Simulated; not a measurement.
# Preparing Ba2ZrO4 (I4/mmm) as a host crystal, part 3 of 3

Before any defect goes in: Ba2ZrO4 (I4/mmm) at rest, and how it screens a charge.

Plane-wave PAW DFT, PBEsol; relaxation of the host's cell and atoms; PAW set soft_1 (the session's first sound run).

So far. Step 3 (Dielectric tensors of the host): The principal values of the electronic dielectric tensor are 4.51, 4.51 and 4.67. The principal values of the static dielectric tensor are 21.31, 57.83 and 57.83.

## (7) Defect free supercell relaxed from displaced atoms

This step: plane-wave PAW DFT, PBEsol; relaxation of the defect-free supercell from random displacements, a test of the host's stability; PAW set soft_1.

The input, pristine.rattled/input.yaml:

```yaml
crystal:
  lattice:
    - [0.0, -8.344118767, 0.0]
    - [8.344118767, 0.0, 0.0]
    - [-2.0860296917, 2.0860296917, 6.6623689757]
  atoms:
    - { symbol: Ba, position: [0.3235369822, 0.3235369822, 0.2941479288] }
    - { symbol: Ba, position: [0.1764630178, 0.1764630178, 0.7058520712] }
    - { symbol: Zr, position: [0.0, 0.0, 0.0] }
    - { symbol: O, position: [0.4208543492, 0.4208543492, 0.683417397] }
    - { symbol: O, position: [0.0791456508, 0.0791456508, 0.316582603] }
    - { symbol: O, position: [0.25, 0.0, 0.0] }
    - { symbol: O, position: [0.0, 0.25, 0.0] }
    - { symbol: Ba, position: [0.3235369822, 0.8235369822, 0.2941479288] }
    - { symbol: Ba, position: [0.1764630178, 0.6764630178, 0.7058520712] }
    - { symbol: Zr, position: [0.0, 0.5, 0.0] }
    - { symbol: O, position: [0.4208543492, 0.9208543492, 0.683417397] }
    - { symbol: O, position: [0.0791456508, 0.5791456508, 0.316582603] }
    - { symbol: O, position: [0.25, 0.5, 0.0] }
    - { symbol: O, position: [0.0, 0.75, 0.0] }
    - { symbol: Ba, position: [0.8235369822, 0.3235369822, 0.2941479288] }
    - { symbol: Ba, position: [0.6764630178, 0.1764630178, 0.7058520712] }
    - { symbol: Zr, position: [0.5, 0.0, 0.0] }
    - { symbol: O, position: [0.9208543492, 0.4208543492, 0.683417397] }
    - { symbol: O, position: [0.5791456508, 0.0791456508, 0.316582603] }
    - { symbol: O, position: [0.75, 0.0, 0.0] }
    - { symbol: O, position: [0.5, 0.25, 0.0] }
    - { symbol: Ba, position: [0.8235369822, 0.8235369822, 0.2941479288] }
    - { symbol: Ba, position: [0.6764630178, 0.6764630178, 0.7058520712] }
    - { symbol: Zr, position: [0.5, 0.5, 0.0] }
    - { symbol: O, position: [0.9208543492, 0.9208543492, 0.683417397] }
    - { symbol: O, position: [0.5791456508, 0.5791456508, 0.316582603] }
    - { symbol: O, position: [0.75, 0.5, 0.0] }
    - { symbol: O, position: [0.5, 0.75, 0.0] }
basis:
  ecutwfc: 420
  xc_grid: 2
hamiltonian:
  xc: pbesol
  pseudopotentials: { kind: paw, paw: { folder: soft_1 }, xc_functional: pbe }
kpoints:
  mp_grid: { grid: [2, 2, 2], shift: [0.5, 0.5, 0.5] }
scf:
  occupations: { method: fermi_dirac, width: 0.01 }
  max_iter: 80
output:
  forces: true
relax:
  f_tol: 0.01
  max_steps: 120
  random_displacement: { amplitude: 0.08, seed: 5320 }
checkpoint:
  write: "../pristine.rattled.run"
  compress: false
  write_wavefunctions: false
  write_every: 100000
```

Run with:

```
> dft run input.yaml --threads 4 --pin off --max-ram 15073MiB --backend cpu --events-out ev --progress --plain --runs-dir out
```

Numbers of over 12 decimals in the logs are rounded to 6 here.

What it wrote:

```text
[...]
Crystal: 28 atoms, lattice volume = 463.863 Å³
Basis set: ecut = 420 eV, 9053 PW (Γ), exchange–correlation on 120×120×100 points (8 copies of the dense FFT grid, shifted against one another)
Bands: 140, of which v1, the nominal top of the filled ones, is band 112 counted from 1 (111 counted from 0)
Symmetry: 1 space group operations
k-points: 4 of 8 (time reversal used)
[...]
SCF iter   1: F=—  HF=-72441.785529 eV  |F-HF|=—  |Δ(HF+E_count)|=         —  Δρ=7.31e-2  dr2=2.22e1  ethr=3.10e-3  ⟨swp⟩=6.0  Hψ=2374  notcnv=0  defer=66
[...]
SCF iter  10: F=-72437.470229 eV  HF=-72437.470230 eV  |F-HF|=1.51e-6  |Δ(HF+E_count)|=   9.07e-7  Δρ=2.44e-5  dr2=2.31e-6  ethr=1.12e-9  ⟨swp⟩=4.8  Hψ=1793  notcnv=0
SCF 1 converged in 10 iterations: F = -72437.470229 eV  dr2 = 2.31e-6
[...]
relax step   1: F+E_penalty+E_count = -72437.47022862 eV  Δ(F+E_penalty+E_count) = +0.000e0 eV  max|allowed force component| = 2.877e0 eV/Å  Δτ_max = 0.0000 Å  (10 SCF iters, dr2 threshold 2.50e-6 eV, accepted)
[...]
relax step   2: F+E_penalty+E_count = -72437.89351068 eV  Δ(F+E_penalty+E_count) = -4.233e-1 eV  max|allowed force component| = 1.330e0 eV/Å  Δτ_max = 0.1977 Å  (7 SCF iters, dr2 threshold 1.00e-4 eV, accepted)
relax step   3: F+E_penalty+E_count = -72438.39572722 eV  Δ(F+E_penalty+E_count) = -5.022e-1 eV  max|allowed force component| = 4.409e-2 eV/Å  Δτ_max = 0.1360 Å  (7 SCF iters, dr2 threshold 1.00e-4 eV, accepted)
relax step   4: F+E_penalty+E_count = -72438.39572900 eV  Δ(F+E_penalty+E_count) = -1.776e-6 eV  max|allowed force component| = 4.412e-2 eV/Å  Δτ_max = 0.0000 Å  (4 SCF iters, accepted)
relax step   5: F+E_penalty+E_count = -72438.39991462 eV  Δ(F+E_penalty+E_count) = -4.186e-3 eV  max|allowed force component| = 2.867e-3 eV/Å  Δτ_max = 0.0306 Å  (7 SCF iters, dr2 threshold 1.22e-7 eV, accepted)
[...]
SCF iter   2: F=-72438.399915 eV  HF=-72438.399915 eV  |F-HF|=2.95e-8  |Δ(HF+E_count)|=   9.35e-5  Δρ=2.38e-6  dr2=3.00e-8  ethr=2.91e-11  ⟨swp⟩=4.0  Hψ=1920  notcnv=0
SCF 6 converged in 2 iterations: F = -72438.399915 eV  dr2 = 3.00e-8
relax step   6: F+E_penalty+E_count = -72438.39991462 eV  Δ(F+E_penalty+E_count) = -7.567e-9 eV  max|allowed force component| = 2.865e-3 eV/Å  Δτ_max = 0.0000 Å  (2 SCF iters, accepted)
SCF converged after 2 iterations
Free energy (F): -72438.399915 eV
[...]
Internal energy: -72438.399915 eV  (E = F + TS)
E sigma→0 (E₀):  -72438.399915 eV
Fermi energy:    10.914346 eV
[...]
--- Forces (eV/Å), atoms counted from 1 ---
  atom   1  Ba     0.00037801    -0.00089956    -0.00096258
  atom   2  Ba     0.00110079    -0.00048657     0.00074952
  atom   3  Zr    -0.00012700    -0.00116638    -0.00102423
  atom   4  O      0.00177660     0.00286341     0.00075431
  atom   5  O      0.00223581     0.00132352    -0.00039931
  atom   6  O     -0.00025234    -0.00036925    -0.00063813
  atom   7  O      0.00013199    -0.00092977    -0.00167994
  atom   8  Ba     0.00009518     0.00026981    -0.00079427
  atom   9  Ba    -0.00104107    -0.00037625     0.00094143
  atom  10  Zr     0.00087697     0.00058325    -0.00002491
  atom  11  O     -0.00213590    -0.00015494     0.00078568
  atom  12  O     -0.00140518     0.00085220    -0.00077845
  atom  13  O     -0.00051957    -0.00092767     0.00081778
  atom  14  O     -0.00012983    -0.00039129     0.00178071
  atom  15  Ba     0.00088450    -0.00081772    -0.00199244
  atom  16  Ba    -0.00113613    -0.00054501     0.00119018
  atom  17  Zr    -0.00031060    -0.00012416     0.00102334
  atom  18  O      0.00187878     0.00087876     0.00023322
  atom  19  O      0.00132039    -0.00004649     0.00012037
  atom  20  O      0.00044557     0.00024634     0.00129907
  atom  21  O     -0.00062529     0.00045198    -0.00182597
  atom  22  Ba    -0.00012750    -0.00135732    -0.00067385
  atom  23  Ba    -0.00015495    -0.00047521     0.00084918
  atom  24  Zr    -0.00108527    -0.00082591    -0.00045763
  atom  25  O     -0.00118072     0.00256801     0.00014429
  atom  26  O     -0.00058281     0.00097420    -0.00078810
  atom  27  O     -0.00085638     0.00004642    -0.00078102
  atom  28  O      0.00054366    -0.00120094     0.00213664
  max |Σ_I F_I| component: 3.65e-5 eV/Å
--- Relaxed structure (6 steps of the walk, 6 accepted, 0 SCFs on fresh bases) ---
  F+E_penalty+E_count = -72438.39991462 eV   max|allowed force component| = 2.865e-3 eV/Å
  atoms:
    - { symbol: Ba, position: [0.324136, 0.323535, 0.293841] }
    - { symbol: Ba, position: [0.176448, 0.176813, 0.705462] }
    - { symbol: Zr, position: [0.000334, 0.000243, -0.000325] }
    - { symbol: O, position: [0.420644, 0.421861, 0.683054] }
    - { symbol: O, position: [0.080613, 0.078019, 0.316233] }
    - { symbol: O, position: [0.250132, 8.60811760261398e-5, -0.001293] }
    - { symbol: O, position: [0.000615, 0.250618, 0.001212] }
    - { symbol: Ba, position: [0.323594, 0.824083, 0.293845] }
    - { symbol: Ba, position: [0.176999, 0.676564, 0.705484] }
    - { symbol: Zr, position: [0.000362, 0.500239, -0.000317] }
    - { symbol: O, position: [0.422164, 0.920290, 0.683065] }
    - { symbol: O, position: [0.078776, 0.580664, 0.316276] }
    - { symbol: O, position: [0.250618, 0.500445, 0.000598] }
    - { symbol: O, position: [-1.83759973401368e-5, 0.749849, -0.001870] }
    - { symbol: Ba, position: [0.823559, 0.324011, 0.293864] }
    - { symbol: Ba, position: [0.676998, 0.176539, 0.705458] }
    - { symbol: Zr, position: [0.500331, 0.000255, -0.000377] }
    - { symbol: O, position: [0.922222, 0.419714, 0.683075] }
    - { symbol: O, position: [0.578703, 0.080211, 0.316206] }
    - { symbol: O, position: [0.750599, 0.000404, 0.000571] }
    - { symbol: O, position: [0.500199, 0.250061, -0.001124] }
    - { symbol: Ba, position: [0.824113, 0.823598, 0.293853] }
    - { symbol: Ba, position: [0.676471, 0.676912, 0.705496] }
    - { symbol: Zr, position: [0.500345, 0.500260, -0.000341] }
    - { symbol: O, position: [0.920609, 0.922341, 0.683092] }
    - { symbol: O, position: [0.580640, 0.578536, 0.316267] }
    - { symbol: O, position: [0.750157, 0.500120, -0.001260] }
    - { symbol: O, position: [0.500416, 0.750438, 0.000409] }
```

Wall time 22 s (4 threads of AMD EPYC 9R14 (Zen 4), shared host); peak memory 1.5 GiB.

The steps of the relaxation:

```csv
step,energy less that of the first step (eV),largest force component (eV/Å)
1,0.0000,2.8774
2,-0.4233,1.3298
3,-0.9255,0.0441
4,-0.9255,0.0441
5,-0.9297,0.0029
6,-0.9297,0.0029
```

The atoms that moved most (Å, from the sites as typed, ahead of the random displacement, the mean shift of all atoms taken out):

```csv
atom,dx,dy,dz,length
O5,-0.011,-0.009,0.000,0.015
O18,-0.012,-0.008,0.000,0.014
O12,0.011,0.006,0.000,0.012
O26,-0.007,-0.009,0.000,0.012
O25,0.010,0.005,0.000,0.012
O7,0.000,0.001,0.010,0.010
O11,-0.007,-0.008,0.000,0.010
O14,0.000,0.000,-0.010,0.010
```

The relaxed structure:

```xyz
28
Lattice="0.0000 -8.3441 0.0000 8.3441 0.0000 0.0000 -2.0860 2.0860 6.6624" Properties=species:S:1:pos:R:3 pbc="T T T"
Ba    2.0867   -2.0917    1.9577
Ba    0.0037   -0.0007    4.7000
Zr    0.0027   -0.0035   -0.0022
O     2.0952   -2.0850    4.5508
O    -0.0087   -0.0130    2.1069
O     0.0034   -2.0898   -0.0086
O     2.0887   -0.0026    0.0081
Ba    6.2633   -2.0871    1.9577
Ba    4.1737   -0.0052    4.7002
Zr    4.1747   -0.0037   -0.0021
O     6.2541   -2.0977    4.5508
O     4.1854    0.0024    2.1071
O     4.1745   -2.0899    0.0040
O     6.2607   -0.0037   -0.0125
Ba    2.0906   -6.2589    1.9578
Ba    0.0015   -4.1773    4.7000
Zr    0.0029   -4.1756   -0.0025
O     2.0772   -6.2702    4.5509
O     0.0097   -4.1692    2.1067
O     0.0022   -6.2619    0.0038
O     2.0889   -4.1761   -0.0075
Ba    6.2592   -6.2635    1.9578
Ba    4.1765   -4.1729    4.7003
Zr    4.1749   -4.1757   -0.0023
O     6.2712   -6.2567    4.5510
O     4.1676   -4.1852    2.1071
O     4.1757   -6.2620   -0.0084
O     6.2609   -4.1747    0.0027
```

The relaxation ends 33 meV an atom lower than the displaced start, with a largest force component of 0.0029 eV/Å.

## (8) Outcome

- primitive cell vectors, lengths: 7.286, 7.286, 7.286 Å
- electronic dielectric constant: principal values (4.51, 4.51, 4.67)
- static dielectric constant: principal values (21.31, 57.83, 57.83)
- gap on the k-mesh of the response run (PBEsol): 3.00 eV
- supercell relaxed in its symmetry less the displaced and relaxed one: 0.000 eV
- energy an atom at the zone centre alone less that on the dense mesh: 0.070 eV

**Reading.** Step 7: The energy fell by 0.930 eV from the randomly displaced start; against the sites as typed, O5 ends farthest off, by 0.01 Å, once the mean shift is taken out. The displaced cell ends within 0.01 eV of the symmetric one relaxed in its symmetry, so no lower structure shows in this supercell. The k-mesh can miss the band edges, so this gap is an upper bound at this level. All at zero temperature.

[Logs are printed without paths, hosts, clocks, repeated set-up lines and the standing remarks that a program may print on its own settings, such as how far it seeks lower states.]

[Hosts, paths, dates, database ids (printed as entryN), source tags and the programs' standing remarks are cut or masked in the printed files.]

[Runs of the host that timed out are not shown.]

[For some hosts the program warned that the k-mesh of the response run may be too coarse for force constants and the static dielectric constant; such warnings are not always shown.]
